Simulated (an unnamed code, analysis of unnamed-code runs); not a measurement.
### A hop of Lu in SrMg2Sb2 (P-3m1), charge −1

The cell holds 39 atoms: 8 Sr, 14 Mg, 16 Sb and 1 Lu. Its edges and angles: a = 9.392 Å, b = 9.392 Å, c = 15.497 Å, α = 90.0°, β = 90.0°, γ = 120.0°. It derives from SrMg2Sb2 (space group P-3m1). Nearest the centre at fractional (0.250, 0.500, 0.750): Lu8 at 1.49 Å, Sb19 at 2.35 Å, Sb9 at 2.74 Å, Mg7 at 3.52 Å, Mg26 at 3.52 Å, Mg37 at 3.75 Å, Mg17 at 3.75 Å, Sb38 at 3.96 Å. The cell carries charge −1.

```
method                                  : plane-wave PAW DFT, PBEsol; relaxation of all atoms of a defect supercell at fixed charge in a uniform background (and 1 further level or step)
program                                 : unnamed code
settings of one run                     : cutoff 420 eV, 1×1×1 k-mesh, smearing width 0.01 eV, hop length ideal 3.36245 Å
cost                                    : 4 runs, 21 min in all on 4 threads of Intel Xeon Platinum 8175M at 2.50GHz (Skylake/Cascade Lake), shared host (the runs of this entry)
notes                                   : The cell carries charge −1 in a uniform background. One k-point samples the zone, so gaps and level spacings can miss the band edges. Limits: sampling at the zone centre alone can move energies of charged and open-shell states by tenths of an eV or more in cells of this size; spin–orbit coupling, which can matter with heavy atoms, is left out.
barrier forward                         : 0.58 eV
barrier backward                        : 0.58 eV
end less start                          : 0.00 eV
hop length                              : 2.93 Å
band iterations, as the log counts them : 24
```

The top of the band lies 0.58 eV above the start and 0.58 eV above the end, which are alike in energy and neighbours. With an assumed prefactor of 1e13 per second it gives one hop a second along this one path at about 220 K; whether such hops link up through the crystal wasn't checked.

[Logs are printed without paths, hosts, clocks, repeated set-up lines and the standing remarks that a program may print on its own settings, such as how far it seeks lower states.]

[Hosts, paths, dates, database ids (printed as entryN), source tags and the programs' standing remarks are cut or masked in the printed files.]
